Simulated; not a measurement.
# Screening in GaCuCCl4O (P-1)

Aim: the electronic dielectric constant of GaCuCCl4O (P-1) by perturbation theory, a sum over states and the RPA step of G0W0.

Main program and level: unnamed code; linear response on PBE, plane waves, PAW.

This is a report of a sequence of runs, with most program output left out.

In doubt: one-shot GW on d or f shells is unsure (step 4), so the values of those runs are not to be relied on.

**1. Starting point**

The cell holds 16 atoms: 2 Ga, 2 Cu, 2 C, 8 Cl and 2 O. Its edges and angles: a = 6.877 Å, b = 7.015 Å, c = 8.759 Å, α = 81.0°, β = 69.5°, γ = 85.7°. It derives from GaCuCCl4O.

Geometry: measured cell, ions relaxed with PBE. The runs that relaxed it are not among those shown.

**2. Response to a homogeneous field**

The response to a uniform field gives ε∞, a yardstick for the screening that GW builds on its mesh.

This step: dielectric response by perturbation theory, PBE, plane waves, PAW; PAW set soft_1.

File input.yaml:

```yaml
crystal:
  lattice:
    - [6.8769, 0.0, 0.0]
    - [0.522228115, 6.9960358808, 0.0]
    - [3.0741926905, 1.1449101349, 8.1219214749]
  atoms:
    - { symbol: Ga, position: [0.2081665666, 0.7574132111, 0.7643240985] }
    - { symbol: Ga, position: [0.7918334334, 0.2425867889, 0.2356759015] }
    - { symbol: Cu, position: [0.022745104, 0.7338024064, 0.2203571138] }
    - { symbol: Cu, position: [0.977254896, 0.2661975936, 0.7796428862] }
    - { symbol: C, position: [0.2827240723, 0.7757339647, 0.2143510568] }
    - { symbol: C, position: [0.7172759277, 0.2242660353, 0.7856489432] }
    - { symbol: Cl, position: [0.9210642142, 0.756937292, 0.9889027727] }
    - { symbol: Cl, position: [0.0789357858, 0.243062708, 0.0110972273] }
    - { symbol: Cl, position: [0.7852164132, 0.9565929156, 0.3873724251] }
    - { symbol: Cl, position: [0.2147835868, 0.0434070844, 0.6126275749] }
    - { symbol: Cl, position: [0.8424017929, 0.4560128272, 0.3819958627] }
    - { symbol: Cl, position: [0.1575982071, 0.5439871728, 0.6180041373] }
    - { symbol: Cl, position: [0.4876463372, 0.6931938752, 0.8219630673] }
    - { symbol: Cl, position: [0.5123536628, 0.3068061248, 0.1780369327] }
    - { symbol: O, position: [0.4396928157, 0.8115366937, 0.2184202269] }
    - { symbol: O, position: [0.5603071843, 0.1884633063, 0.7815797731] }
kpoints:
  mp_grid: { grid: [4, 4, 4] }
hamiltonian:
  xc: pbe
  pseudopotentials: { kind: paw, paw: { folder: soft_1 } }
scf:
  occupations: { method: fixed }
dielectric: {}
```

Run with:

```sh
$ dft run input.yaml --threads 2 --pin off --max-ram 73728MiB --backend cuda --events-out ev --progress --plain --runs-dir out --devices 1 --max-vram 13GiB
```

It took 2 min on 1 × NVIDIA H100 80GB HBM3 (shared by 6 runs) with 2 threads of AMD EPYC 7R13 (Zen 3), shared host; peak memory 5.7 GiB; 3.4 min of CPU time.

This step gave:

```
stated error of ε∞ : 0.011
```

One over ε∞ averages 0.35, above the quarter of exact exchange in PBE0, which should therefore fall short.

High-frequency dielectric tensor:

```
2.90 0.05 0.03
0.05 2.93 0.01
0.03 0.01 2.74
```

Born effective charge (e), principal values of the symmetric part by kind of site:

```csv
atom,atoms with these values,low,middle,high,mean
Ga1,2,2.20,2.31,2.81,2.44
Cu3,2,-0.17,1.08,1.42,0.78
C5,2,-0.09,0.12,2.66,0.90
Cl7,2,-1.34,-0.55,-0.52,-0.80
Cl9,2,-1.69,-0.68,-0.38,-0.92
Cl11,2,-1.70,-0.71,-0.34,-0.92
Cl13,2,-1.34,-0.57,-0.52,-0.81
O15,2,-1.91,-0.08,0.00,-0.66
```

In full for Ga1:

```
 2.29  0.10  0.30
 0.10  2.79  0.00
-0.18  0.04  2.23
```

**3. Independent-particle spectrum**

The independent-particle spectrum shows where the oscillator strength lies, before excitons and local fields.

This step: independent-particle optics on PBE, plane waves, PAW; PAW set soft_1.

input.yaml, as its differences from that of step 2:

```diff
@@ -29,2 +29,4 @@
   occupations: { method: fixed }
-dielectric: {}
+  n_extra_bands: 267
+output:
+  optics: { e_range: [0, 25], de: 0.1, sigma: 0.2 }
```

Wall time 2.6 min (1 × NVIDIA H100 80GB HBM3 (shared by 6 runs) with 2 threads); peak memory 8 GiB.

Numbers from this step:

```
ε∞ without local fields (xx, yy, zz)                                   : 3.693, 3.254, 3.207
electrons in the f-sum (xx, yy, zz)                                    : 82.22, 80.17, 80.13
bands in the explicit sum (the static value is completed to all bands) : 337
```

The sum gives ε∞ = 3.69, 3.25 and 3.21 without local fields.

The ε₂ has structure finer than the step of the table below, so its rows give means over 1 eV, whole bins alone (the curve runs from 0 to 25 eV). Peaks (eV: height): xx 4.6: 5.57, 7.7: 3.48, 9.4: 6.67; yy 3.7: 2.06, 9.1: 4.41, 11.9: 3.79; zz 3.9: 1.33, 6.4: 2.48, 8.0: 3.98, 8.6: 3.74, 9.6: 4.01, 12.0: 3.61.

Independent particles, no local fields, Gaussian width 0.2 eV. ε₂ against photon energy; means over each step:

| photon energy (eV) | xx | yy | zz |
| --- | --- | --- | --- |
| 2 | 0 | 0 | 0 |
| 3 | 0.0755 | 0.230 | 0.100 |
| 4 | 2.29 | 1.35 | 0.987 |
| 5 | 2.98 | 0.998 | 1.18 |
| 6 | 1.94 | 1.68 | 1.78 |
| 7 | 2.32 | 2.39 | 1.93 |
| 8 | 2.74 | 2.66 | 3.38 |
| 9 | 3.87 | 3.85 | 3.39 |
| 10 | 3.98 | 3.07 | 3.80 |
| 11 | 3.01 | 2.91 | 2.81 |
| 12 | 2.66 | 3.15 | 3.04 |
| 13 | 2.25 | 1.96 | 1.93 |
| 14 | 1.64 | 1.65 | 1.50 |
| 15 | 1.37 | 1.23 | 1.12 |
| 16 | 0.930 | 0.927 | 0.938 |
| 17 | 0.752 | 0.722 | 0.793 |
| 18 | 0.609 | 0.617 | 0.688 |
| 19 | 0.516 | 0.533 | 0.528 |
| 20 | 0.459 | 0.489 | 0.449 |
| 21 | 0.380 | 0.435 | 0.399 |
| 22 | 0.298 | 0.339 | 0.312 |
| 23 | 0.252 | 0.262 | 0.255 |
| 24 | 0.225 | 0.228 | 0.228 |

Independent particles, no local fields, Gaussian width 0.2 eV. Table of loss function by photon energy; read off at these points:

| photon energy (eV) | xx | yy | zz |
| --- | --- | --- | --- |
| 2.0 | 0 | 0 | 0 |
| 3.0 | 4.5e-4 | 7.4e-4 | 0.00108 |
| 4.0 | 0.0542 | 0.126 | 0.0852 |
| 5.0 | 0.238 | 0.0675 | 0.0923 |
| 6.0 | 0.160 | 0.0800 | 0.0802 |
| 7.0 | 0.137 | 0.135 | 0.102 |
| 8.0 | 0.238 | 0.154 | 0.154 |
| 9.0 | 0.0997 | 0.170 | 0.201 |
| 10.0 | 0.253 | 0.276 | 0.233 |
| 11.0 | 0.326 | 0.319 | 0.344 |
| 12.0 | 0.375 | 0.268 | 0.276 |
| 13.0 | 0.424 | 0.534 | 0.512 |
| 14.0 | 0.627 | 0.633 | 0.636 |
| 15.0 | 0.699 | 0.810 | 0.888 |
| 16.0 | 1.01 | 1.03 | 1.05 |
| 17.0 | 1.28 | 1.33 | 1.17 |
| 18.0 | 1.65 | 1.59 | 1.44 |
| 19.0 | 1.78 | 1.58 | 1.70 |
| 19.2 | 1.77 | 1.56 | 1.75 |
| 20.0 | 1.75 | 1.36 | 1.55 |
| 21.0 | 1.85 | 1.49 | 1.48 |
| 22.0 | 1.45 | 1.45 | 1.29 |
| 23.0 | 1.17 | 1.01 | 0.981 |
| 24.0 | 0.896 | 0.793 | 0.725 |
| 25.0 | 0.689 | 0.610 | 0.597 |

Independent particles, no local fields, Gaussian width 0.2 eV. The ε₁ by photon energy:

```
photon energy (eV)       xx       yy       zz
                 0     3.67     3.23     3.18
                 1     3.74     3.28     3.22
                 2     3.97     3.45     3.37
                 3     4.66     4.08     3.83
                 4     6.22     2.96     3.71
                 5     2.09     3.72     3.65
                 6     2.85     3.95     4.42
                 7     3.48     3.47     3.58
                 8     2.00     3.18     3.16
                 9     4.71     2.56     2.45
                10    0.906     1.38     1.52
                11    0.476    0.799    0.639
                12   -0.145  -0.0291    0.168
                13   -0.343   -0.220   -0.340
                14   -0.192  -0.0601   -0.244
                15   -0.357   -0.290   -0.115
                16   -0.288   -0.125  -0.0534
                17  -0.0167    0.119    0.189
                18   0.0554    0.162   0.0890
                19    0.161    0.237    0.177
                20    0.230    0.346    0.296
                21    0.250    0.325    0.331
                22    0.341    0.344    0.380
                23    0.389    0.439    0.443
                24    0.450    0.487    0.512
                25    0.484    0.537    0.549
```

**4. RPA screening from the G0W0 run**

Now the one-shot GW correction: screening in the RPA, then the self-energy of the levels asked for. This step takes PAW set soft_1 files.

This step: G0W0 on PBE, plane waves, PAW; PAW set soft_1.

input.yaml, as its differences from that of step 3:

```diff
@@ -23,3 +23,3 @@
 kpoints:
-  mp_grid: { grid: [4, 4, 4] }
+  mp_grid: { grid: [2, 2, 2] }
 hamiltonian:
@@ -29,4 +29,7 @@
   occupations: { method: fixed }
-  n_extra_bands: 267
-output:
-  optics: { e_range: [0, 25], de: 0.1, sigma: 0.2 }
+gw:
+  n_empty_bands: 887
+  ecut_chi: 100.0
+  qp_bands: [v4, c4]
+  qp_kpoints: band_edges
+  screening: { model: contour_deformation }
```

The job ended after 53 s (1 × NVIDIA H100 80GB HBM3 (shared by 6 runs) with 2 threads; peak memory 3.2 GiB).

This step gave:

```
bands summed                                 : 957
RPA ε∞ on this mesh (eigenvalues)            : 2.586, 2.721, 2.889
plane waves in the screening matrix          : 893
G0W0 gap on the mesh                         : 5.545 eV
k of the valence top                         : 0, -0.5, 0
k of the conduction bottom                   : 0, 0, 0
starting gap on the mesh                     : 3.151 eV
least direct G0W0 gap on the computed points : 5.563 eV
```

The gap on the mesh goes from 3.15 eV to 5.55 eV, a correction of +2.39 eV. Between the two edge states, bare exchange in place of the xc potential would open the gap by 12.44 eV, and correlation takes back 10.04 eV.

Mean over the mesh in bins of 0.25 1/Å. Table of static inverse dielectric function, diagonal by length of q+G:

| length of q+G (Å⁻¹) | static inverse dielectric function, diagonal |
| --- | --- |
| 0.48 | 0.410 |
| 0.75 | 0.456 |
| 1.03 | 0.518 |
| 1.27 | 0.573 |
| 1.50 | 0.624 |
| 1.76 | 0.679 |
| 1.99 | 0.723 |
| 2.26 | 0.768 |
| 2.50 | 0.804 |
| 2.76 | 0.833 |
| 2.99 | 0.856 |
| 3.25 | 0.877 |
| 3.50 | 0.895 |
| 3.75 | 0.911 |
| 4.01 | 0.926 |
| 4.25 | 0.938 |
| 4.50 | 0.949 |
| 4.75 | 0.958 |
| 5.00 | 0.967 |

**5. The values together**

Times are wall times on 1 × NVIDIA H100 80GB HBM3 (shared by 6 runs) with 2 threads of AMD EPYC 7R13 (Zen 3), shared host, good to a factor of about two.

```csv
method,mesh,"ε∞, low",middle,high,mean,time
perturbation theory (local fields and xc kernel),4×4×4 (response on 64 points),2.73,2.86,2.98,2.86,2 min
sum over states (no local fields),4×4×4,3.21,3.25,3.69,3.38,2.6 min
"RPA with local fields, on the GW mesh",2×2×2,2.59,2.72,2.89,2.73,53 s
```

**6. Outcome**

```yaml
perturbation_theory_local_fields_and_xc_kernel: 2.73, 2.86, 2.98
sum_over_states_no_local_fields: 3.21, 3.25, 3.69
rpa_with_local_fields_on_the_gw_mesh: 2.59, 2.72, 2.89
```

In words: Mean Born effective charge: Ga1 2.44, Cu3 0.78, C5 0.90, Cl7 -0.80, Cl9 -0.92, Cl11 -0.92 e. The most distinct maxima of the ε₂ (xx) lie at 4.6, 7.7 and 9.4 eV, the highest at 9.4 eV. The loss function (xx) has its highest peak at 20.9 eV. The sum without local fields gives 3.38 in the mean against 2.86 by perturbation theory; local fields lower ε∞ and the xc kernel gives part of it back, though the sum also carries the error of its own mesh. The RPA values on the 2×2×2 mesh average 0.96 times those of perturbation theory (means 2.73 and 2.86). Without the xc kernel RPA should lie a little lower, as the mean does. PBE usually puts the gap too low, which tends to raise ε∞. Ions are clamped, so the lattice part of the static constant is not in these numbers.

[Paths, hosts, dates, memory and timing lines, banners, echoed tables and standing remarks are left out of the program output.]

[Logs are printed without paths, hosts, clocks, repeated set-up lines and the standing remarks that a program may print on its own settings, such as how far it seeks lower states.]

[Runs of the session that timed out or met a known fault of the program may be left out.]

[Cells called generated may have been cut or substituted from an entry of the Crystallography Open Database or the Materials Project.]

[Hosts, paths, dates, database ids (printed as entryN), source tags and the programs' standing remarks are cut or masked in the printed files.]
